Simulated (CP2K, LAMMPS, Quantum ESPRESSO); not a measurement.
# Annealed Voronoi polycrystal of Al with 10 % Si on Al sites (2 grains at the start) (199 atoms) in CP2K

Wanted: CP2K inputs and outputs for annealed Voronoi polycrystal of Al with 10 % Si on Al sites (2 grains at the start) (199 atoms), checked against a plane-wave reference.

Calculated with CP2K 2026.2; the method is named at each step.

## (1) Starting point

The cell holds 199 atoms: 179 Al and 20 Si. Cell: a = 15.861 Å, b = 14.827 Å, c = 14.480 Å, α = 90.0°, β = 90.0°, γ = 90.0°. It derives from Al (fcc Al). 2 grains of fcc Al (a = 4.05 Å), 10 % of Al replaced at random by Si at random centres and orientations, cut by Voronoi cells in a periodic box, atoms closer than 2.06 Å removed; annealed 10 ps at 390 K with the MEAM Al-Si-Mg-Cu-Fe potential (Jelinek et al., Phys. Rev. B 85, 245102 (2012)), cooled to 300 K. Minimised at fixed cell.

The yardstick, on the same geometry:

```
method                 : Kohn-Sham DFT, PBE, SSSP efficiency 1.3.0 pseudopotentials, plane waves (Quantum ESPRESSO 7.5); sssp-pbe-1.3.0-efficiency, cutoffs 45/360 Ry, Γ point
r.m.s. force component : 0.6502 eV/Å
longest force          : 4.264 eV/Å
pressure               : 7.504 GPa
time                   : 21 min on 8 MPI ranks of Arm Neoverse N1, shared host
CPU time               : 2.9 h
```

## (2) PBE, DZVP-MOLOPT-SR, 350/50 Ry, diagonalisation

Method: Kohn-Sham DFT, PBE, GTH-PBE pseudopotentials, Gaussian and plane waves, DZVP-MOLOPT-SR-GTH, diagonalisation.

input.inp

```
&GLOBAL
  PROJECT cell
  RUN_TYPE ENERGY_FORCE
  PRINT_LEVEL LOW
&END GLOBAL
&FORCE_EVAL
  METHOD QS
  STRESS_TENSOR ANALYTICAL
  &DFT
    BASIS_SET_FILE_NAME BASIS_MOLOPT
    POTENTIAL_FILE_NAME GTH_POTENTIALS
    &MGRID
      CUTOFF 350
      REL_CUTOFF 50
    &END MGRID
    &QS
      EPS_DEFAULT 1.0E-12
    &END QS
    &SCF
      SCF_GUESS ATOMIC
      EPS_SCF 5.0E-06
      MAX_SCF 200
      ADDED_MOS 80
      &DIAGONALIZATION
        ALGORITHM STANDARD
      &END DIAGONALIZATION
      &SMEAR ON
        METHOD FERMI_DIRAC
        ELECTRONIC_TEMPERATURE [K] 580
      &END SMEAR
      &MIXING
        METHOD BROYDEN_MIXING
        ALPHA 0.15
        NBROYDEN 12
      &END MIXING
      &PRINT
        &RESTART OFF
        &END RESTART
      &END PRINT
    &END SCF
    &XC
      &XC_FUNCTIONAL PBE
      &END XC_FUNCTIONAL
    &END XC
    &PRINT
      &MULLIKEN ON
      &END MULLIKEN
      &HIRSHFELD ON
        SHAPE_FUNCTION DENSITY
      &END HIRSHFELD
      &MO ON
        EIGENVALUES T
        OCCUPATION_NUMBERS T
        MO_INDEX_RANGE 298 321
        &EACH
          QS_SCF 0
        &END EACH
        ADD_LAST NUMERIC
      &END MO
    &END PRINT
  &END DFT
  &SUBSYS
    &CELL
      A 15.86053 0.00000 0.00000
      B 0.00000 14.82726 0.00000
      C 0.00000 0.00000 14.48013
    &END CELL
    &COORD
      Al 11.77771 8.15410 0.51477
      Al 10.12425 6.18564 14.13666
      Al 9.31188 7.69505 1.71126
      Al 8.28237 3.84945 0.79221
      Al 14.34950 8.22898 0.04156
      Al 12.22308 5.47289 1.06603
      Si 13.72983 7.58548 2.07732
      Al 13.32729 3.04315 0.94353
      Al 10.05018 9.33850 4.49463
      Al 13.72332 9.36282 5.06414
      Al 11.47525 7.02871 3.19200
      Al 10.06747 4.64538 2.66029
      Al 13.86036 4.51194 3.07732
      Al 11.52950 7.48836 5.97523
      Al 10.73028 3.53482 14.15853
      Al 9.67159 2.02555 2.37952
      Al 12.53251 0.84649 1.92007
      Si 11.43671 3.10394 3.65478
      Al 9.07175 6.82054 4.31407
      Al 9.70204 4.60090 5.40341
      Al 8.37309 1.19345 4.55965
      Al 11.10872 0.54490 4.47537
      Al 6.43002 0.13033 5.97392
      Al 13.88145 6.99298 4.20981
      Al 12.35805 5.02629 5.29640
      Al 14.93554 1.88573 2.64480
      Al 13.16852 2.46859 4.90225
      Al 10.06319 2.17664 6.38646
      Al 11.50444 5.59966 7.78365
      Al 11.70301 7.54678 10.19951
      Si 9.56469 7.08862 6.92063
      Al 7.45286 5.35294 9.88805
      Al 8.85826 4.12302 7.89384
      Al 10.05177 5.33188 10.00765
      Si 8.82099 1.77556 8.71501
      Al 6.67871 0.03232 8.76439
      Al 13.63974 7.09751 7.84461
      Al 0.41317 7.40548 8.27409
      Si 13.53902 4.17995 7.36054
      Si 15.20073 5.76469 9.51084
      Al 15.74205 3.16562 7.39037
      Al 13.35853 1.40637 7.88515
      Al 15.77583 1.17462 9.32868
      Si 11.34504 7.19270 12.52155
      Al 13.93696 6.73958 12.36777
      Al 12.56884 4.99619 10.53719
      Si 10.50998 4.26803 11.94350
      Al 14.16314 3.23946 9.50809
      Al 13.03799 4.32111 13.04747
      Al 11.32759 3.05026 8.59931
      Al 9.20339 14.19933 9.45495
      Al 13.03387 14.53309 12.13522
      Al 12.30444 2.07330 10.84504
      Al 9.25034 9.25162 14.07454
      Al 8.02955 4.86290 12.89789
      Al 8.76342 2.41447 12.83316
[... 139 atom lines left out ...]
      Al 2.77401 11.94632 8.61162
      Al 5.61177 11.41136 9.36459
      Al 1.51643 9.86220 7.11380
      Al 5.66982 11.11318 12.33664
    &END COORD
    &KIND Al
      BASIS_SET DZVP-MOLOPT-SR-GTH-q3
      POTENTIAL GTH-PBE-q3
    &END KIND
    &KIND Si
      BASIS_SET DZVP-MOLOPT-SR-GTH-q4
      POTENTIAL GTH-PBE-q4
    &END KIND
  &END SUBSYS
  &PRINT
    &FORCES ON
    &END FORCES
    &STRESS_TENSOR ON
    &END STRESS_TENSOR
  &END PRINT
&END FORCE_EVAL
```

Started as:

```sh
> OMP_NUM_THREADS=1 mpirun -np 4 cp2k.psmp -i input.inp > output.txt
```

Numbers of over 12 decimals in the logs are rounded to 6 here.

The program printed:

```text
CP2K| version string:                                       CP2K version 2026.2
 CP2K| Input file name                                                 input.inp
 GLOBAL| Basis set file name                                        BASIS_MOLOPT
 GLOBAL| Potential file name                                      GTH_POTENTIALS
 GLOBAL| Run type                                                   ENERGY_FORCE
 GLOBAL| Total number of message passing processes                             4
 GLOBAL| Number of threads for this process                                    1
 TOTAL NUMBERS AND MAXIMUM NUMBERS
  Total number of            - Atomic kinds:                                   2
                             - Atoms:                                        199
                             - Shell sets:                                   199
                             - Shells:                                       995
                             - Primitive Cartesian functions:                796
                             - Cartesian basis functions:                   2786
                             - Spherical basis functions:                   2587
  Maximum angular momentum of- Orbital basis functions:                        2
                             - Local part of the GTH pseudopotential:          0
                             - Non-local part of the GTH pseudopotential:      2
 SCF PARAMETERS         Density guess:                                    ATOMIC
                        max_scf:                                             200
                        eps_scf:                                        5.00E-06
                        added MOs                                        80    0
                        Mixing method:                            BROYDEN_MIXING
                                                charge density mixing in g-space
                        Smear method:                                FERMI_DIRAC
                        Electronic temperature [K]:                        580.0
                        Electronic temperature [a.u.]:                  1.84E-03
                        Accuracy threshold:                             1.00E-10
 Extrapolation method: initial_guess
 Number of electrons:                                                        617
 Number of occupied orbitals:                                                309
 Number of molecular orbitals:                                               389
 Number of orbital functions:                                               2587
 Number of independent orbital functions:                                   2587
 SCF WAVEFUNCTION OPTIMIZATION
  Step     Update method      Convergence         Total energy    Change
     1 NoMix/Diag. 0.15E+00     1.06138836      -474.6844879059 -4.75E+02
     2 Broy./Diag. 0.15E+00     0.04628987      -461.3061382087  1.34E+01
     3 Broy./Diag. 0.15E+00     0.08865391      -454.5358278514  6.77E+00
     4 Broy./Diag. 0.15E+00     0.03571469      -450.5266536354  4.01E+00
[...]
16 Broy./Diag. 0.15E+00     0.00000643      -447.2011914722 -3.11E-05
    17 Broy./Diag. 0.15E+00     0.00000214      -447.2012484618 -5.70E-05
  *** SCF run converged in    17 steps ***
  Electronic density on regular grids:       -616.9999999997        0.0000000003
  Core density on regular grids:              616.9999999983       -0.0000000017
  Total charge density on r-space grids:       -0.0000000015
  Total charge density g-space grids:          -0.0000000015
  Overlap energy of the core charge distribution:               1.83903e-09
  Self energy of the core charge distribution:              -1215.059203
  Core Hamiltonian energy:                                    261.966938
  Hartree energy:                                             674.800177
  Exchange-correlation energy:                               -168.879806
  Electronic entropic energy:                                  -0.029354
  Fermi energy:                                                 0.246025
  Total energy:                                              -447.201248
  Total energy (extrapolated to T->0):                       -447.186571
 MO| EIGENVALUES AND OCCUPATION NUMBERS
 MO|
 MO|  Index      Eigenvalue [a.u.]        Eigenvalue [eV]             Occupation
 MO|    298               0.237889               6.473293               1.976438
 MO|    299               0.238442               6.488332               1.968298
 MO|    300               0.239995               6.530600               1.927671
[...]
MO|    320               0.253599               6.900789               0.031850
 MO|    321               0.254873               6.935457               0.016045
 MO| Sum:                                                             617.000000
 MO| E(Fermi):            0.246025 a.u.          6.694679 eV
 !-----------------------------------------------------------------------------!
                     Mulliken Population Analysis
 #  Atom  Element  Kind  Atomic population                           Net charge
       1     Al       1          2.899410                              0.100590
       2     Al       1          2.942711                              0.057289
       3     Al       1          3.040174                             -0.040174
[...]
198     Al       1          2.983388                              0.016612
     199     Al       1          3.045992                             -0.045992
 # Total charge                            617.000000                  0.000000
 !-----------------------------------------------------------------------------!
 !-----------------------------------------------------------------------------!
                           Hirshfeld Charges
  #Atom  Element  Kind  Ref Charge     Population                    Net charge
      1       Al     1       3.000          2.940                         0.060
      2       Al     1       3.000          2.996                         0.004
      3       Al     1       3.000          3.011                        -0.011
[...]
198       Al     1       3.000          2.973                         0.027
    199       Al     1       3.000          2.983                         0.017
  Total Charge                                                           -0.000
 !-----------------------------------------------------------------------------!
 ENERGY| Total FORCE_EVAL ( QS ) energy [hartree]           -447.201367
 FORCES| Atomic forces [hartree/bohr]
 FORCES|   Atom     x               y               z               |f|
 FORCES|      1 -9.86143963E-03  1.62083932E-02 -8.33160523E-04   1.89908967E-02
 FORCES|      2 -2.20257424E-02 -2.06760489E-02  2.19552867E-02   3.73452398E-02
 FORCES|      3  8.31750574E-04 -3.05567836E-02  8.18074193E-03   3.16438521E-02
[...]
FORCES|    198 -4.84868248E-03 -1.35758923E-02  7.45674879E-03   1.62301472E-02
 FORCES|    199 -7.31883345E-03 -2.18250625E-03 -6.05481888E-03   9.74625509E-03
 FORCES| Sum     3.83227202E-07  6.21259592E-08  6.39567244E-08
 FORCES| Total atomic force                                       3.93463068E-07
 STRESS| Analytical stress tensor [bar]
 STRESS|                        x                   y                   z
 STRESS|      x        8.69803403436E+04   3.09738592106E+03  -5.08035527369E+03
 STRESS|      y        3.09738592106E+03   7.44856824801E+04  -1.13535281340E+04
 STRESS|      z       -5.08035527369E+03  -1.13535281340E+04   4.89043632875E+04
 STRESS| 1/3 Trace                                             7.01234620371E+04
```

Hardware: 4 MPI ranks of Arm Neoverse N1, shared host.

Banners, paths, timers and routine set-up lines are dropped from the logs unmarked, and long logs keep their key lines alone; longer cuts are marked.

Numbers from this run, and their distance from the reference:

| Property | Result |
| --- | --- |
| r.m.s. force component | 0.6411 eV/Å |
| r.m.s. difference of force components | 15.24 meV/Å |
| longest difference of force vectors | 57.22 meV/Å |
| force difference over r.m.s. force | 2.344 % |
| slope of forces against the reference's | 0.9859 |
| correlation of force components | 0.9998 |
| pressure | 7.012 GPa |
| pressure difference | -0.4917 GPa |

Length of the force difference by element (eV/Å):

```
element  atoms   mean   most
     Al    179  0.025  0.057
     Si     20  0.016  0.038
```

Local excerpt of 13 atoms (numbers count through the whole input) about Al55, which has 12 bonded neighbours where the commonest count for Al is 10; x, y, z are measured from there.

```
 atom      x      y      z  distance (Å)  bonds  Hirshfeld charge (e)     Fx     Fy  Fz (eV/Å)
 Al55   0.00   0.00   0.00          0.00     12                 -0.02   0.17  -0.01       0.18
Al153  -1.41  -1.44  -1.53          2.53      9                 -0.01  -0.18  -0.30       0.72
 Al56   0.73  -2.45  -0.06          2.56     10                  0.01   0.29  -0.42      -0.15
Al147   0.89   2.17  -1.09          2.59     11                  0.03  -0.05   0.67      -0.44
  Al4   0.25  -1.01   2.37          2.59     11                  0.02  -0.04   0.00       0.60
Al125  -0.47   2.31   1.09          2.60     10                 -0.02  -0.26  -0.50      -0.05
Al150  -1.99   1.45  -0.93          2.64     11                  0.00   0.29   0.15       0.21
 Si47   2.48  -0.59  -0.95          2.72      8                 -0.05   0.32  -0.56       0.82
  Al2   2.09   1.32   1.24          2.77     12                  0.00  -1.13  -1.06       1.13
Al158  -1.79  -2.14   1.04          2.98     10                 -0.02  -1.58   1.93      -1.67
 Al32  -0.58   0.49  -3.01          3.10     10                  0.00   0.00   0.51      -0.33
Al128  -2.21   0.28   2.21          3.14     11                  0.01   0.08  -0.49      -0.42
 Al15   2.70  -1.33   1.26          3.26     12                  0.00   0.13  -0.23       1.79
```

Forces lie 2.3 % from the reference's.

## (3) PBE, DZVP-MOLOPT-SR, 350/20 Ry, diagonalisation

Method: Kohn-Sham DFT, PBE, GTH-PBE pseudopotentials, Gaussian and plane waves, DZVP-MOLOPT-SR-GTH, diagonalisation.

input.inp: that of step 2 with these lines changed.

```diff
@@ -13,3 +13,3 @@
       CUTOFF 350
-      REL_CUTOFF 50
+      REL_CUTOFF 20
     &END MGRID
@@ -67,5 +67,6 @@
     &END CELL
-    &COORD
-[... 199 atom lines left out: the same atoms as in the first run ...]
-    &END COORD
+    &TOPOLOGY
+      COORD_FILE_NAME structure.xyz
+      COORD_FILE_FORMAT XYZ
+    &END TOPOLOGY
     &KIND Al
```

structure.xyz

```xyz
199

Al 11.77771 8.15410 0.51477
Al 10.12425 6.18564 14.13666
Al 9.31188 7.69505 1.71126
Al 8.28237 3.84945 0.79221
Al 14.34950 8.22898 0.04156
Al 12.22308 5.47289 1.06603
Si 13.72983 7.58548 2.07732
Al 13.32729 3.04315 0.94353
Al 10.05018 9.33850 4.49463
Al 13.72332 9.36282 5.06414
Al 11.47525 7.02871 3.19200
Al 10.06747 4.64538 2.66029
Al 13.86036 4.51194 3.07732
Al 11.52950 7.48836 5.97523
Al 10.73028 3.53482 14.15853
Al 9.67159 2.02555 2.37952
Al 12.53251 0.84649 1.92007
Si 11.43671 3.10394 3.65478
Al 9.07175 6.82054 4.31407
Al 9.70204 4.60090 5.40341
[... 175 atom lines left out ...]
Al 2.77401 11.94632 8.61162
Al 5.61177 11.41136 9.36459
Al 1.51643 9.86220 7.11380
Al 5.66982 11.11318 12.33664
```

The program printed:

```text
CP2K| version string:                                       CP2K version 2026.2
 CP2K| Input file name                                                 input.inp
 GLOBAL| Basis set file name                                        BASIS_MOLOPT
 GLOBAL| Potential file name                                      GTH_POTENTIALS
 GLOBAL| Run type                                                   ENERGY_FORCE
 GLOBAL| Total number of message passing processes                             4
 GLOBAL| Number of threads for this process                                    1
[... lines left out ...]
                        Smear method:                                FERMI_DIRAC
[... lines left out ...]
 Number of electrons:                                                        617
[... lines left out ...]
  Step     Update method    Convergence         Total energy    Change
[... lines left out ...]
  *** SCF run converged in    17 steps ***
[... lines left out ...]
  Fermi energy:                                                 0.246024
  Total energy:                                              -447.201980
  Total energy (extrapolated to T->0):                       -447.187303
[... lines left out ...]
 MO| E(Fermi):            0.246024 a.u.          6.694647 eV
[... lines left out ...]
    199       Al     1       3.000          2.983                         0.017
  Total Charge                                                           -0.000
 !-----------------------------------------------------------------------------!
 ENERGY| Total FORCE_EVAL ( QS ) energy [hartree]           -447.202099
 FORCES| Atomic forces [hartree/bohr]
 FORCES|   Atom     x               y               z               |f|
 FORCES|      1 -9.87130165E-03  1.62180575E-02 -8.28292646E-04   1.90040536E-02
 FORCES|      2 -2.20517209E-02 -2.06791152E-02  2.19366134E-02   3.73512946E-02
 FORCES|      3  8.27411246E-04 -3.05824921E-02  8.17195426E-03   3.16662955E-02
[...]
FORCES|    198 -4.82515148E-03 -1.35731338E-02  7.45089375E-03   1.62181338E-02
 FORCES|    199 -7.30588901E-03 -2.18271327E-03 -6.04447640E-03   9.73015654E-03
 FORCES| Sum    -1.84474390E-03  3.70278768E-04  1.21694561E-03
 FORCES| Total atomic force                                       2.24079071E-03
 STRESS| Analytical stress tensor [bar]
 STRESS|                        x                   y                   z
 STRESS|      x        8.70208104199E+04   3.09449971536E+03  -5.08313789513E+03
 STRESS|      y        3.09449971536E+03   7.45219325922E+04  -1.13509445771E+04
 STRESS|      z       -5.08313789513E+03  -1.13509445771E+04   4.89940729245E+04
 STRESS| 1/3 Trace                                             7.01789386455E+04
```

Against the reference:

- r.m.s. force component: 0.641 eV/Å
- r.m.s. difference of force components: 15.62 meV/Å
- longest difference of force vectors: 59.34 meV/Å
- force difference over r.m.s. force: 2.402 %
- slope of forces against the reference's: 0.9857
- correlation of force components: 0.9998
- pressure: 7.018 GPa
- pressure difference: -0.4861 GPa
- energy less the same-level run's: -0.1001 meV/atom
- r.m.s. force difference from the same-level run: 2.924 meV/Å

This is a coarse setting, run to see what it loses.

Against the first run (2.3 %), the force difference from the reference is 2.4 %: the change moves forces by 2.9 meV/Å r.m.s., so most of the difference comes from elsewhere.

(Part 1 of 3 ends here.)

[Also dropped from logs without a mark: logging warnings of Python, and SIESTA's first energy breakdown and zero terms.]

[Logs are printed without paths, hosts, clocks, repeated set-up lines and the standing remarks that a program may print on its own settings, such as how far it seeks lower states.]

[Hosts, paths, dates, database ids (printed as entryN), source tags and the programs' standing remarks are cut or masked in the printed files.]
